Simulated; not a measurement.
Records of electronic-structure calculations.

## K (Im-3m, 1 atom in the cell): from the cell to its phonons

The structure is cubic, space group Im-3m (No. 229). The conventional cell has a = 5.282 Å, b = 5.282 Å, c = 5.282 Å, α = 90.00°, β = 90.00°, γ = 90.00°. K has 8 K at 4.57 Å nearest.

| Property | Result |
| --- | --- |
| method | DFT PBE, scalar-relativistic, plane waves, PAW |
| program | unnamed code |
| settings of one run | cutoff 420 eV, 12×12×12 k-mesh, 4×4×4 q-mesh, Methfessel-Paxton occupations, smearing width 0.15 eV |
| cost | 2 runs, 94 s in all on 4 threads of Arm Neoverse V2, shared host (the runs of this entry) |
| notes | The database entry behind the starting cell lists a temperature near 5 K. With no gap, or one that is small against the smearing, the frequencies hang on the k mesh and the smearing, most of all near Kohn anomalies. These are harmonic frequencies at zero temperature: anharmonic shifts, linewidths and thermal expansion are left out. |
| space group (within 0.01 Å) | Im-3m |
| volume per atom | 73.7 Å³ |
| electronic character | no gap on this mesh |
| lowest mode on the q mesh (acoustic modes at Γ apart) | 11.8 cm⁻¹ |
| highest frequency on the path or at a solved wavevector | 76.3 cm⁻¹ |
| zero-point energy per atom | 9.3 meV |
| heat capacity at 300 K | 24.8 J/(mol atoms K) |
| vibrational entropy at 300 K | 62.7 J/(mol atoms K) |
| Debye temperature (second moment) | 99 K |
| imaginary modes on the 4×4×4 q mesh | none |

The structure is a minimum as far as tested: no mode is imaginary at the 8 irreducible wavevectors of the 4×4×4 mesh, and the softest away from the acoustic zeros lies at 12 cm⁻¹. With no gap, or one that is small against the smearing, the frequencies hang on the k mesh and the smearing, most of all near Kohn anomalies.

[Hosts, paths, dates, database ids (printed as entryN), source tags and the programs' standing remarks are cut or masked in the printed files.]
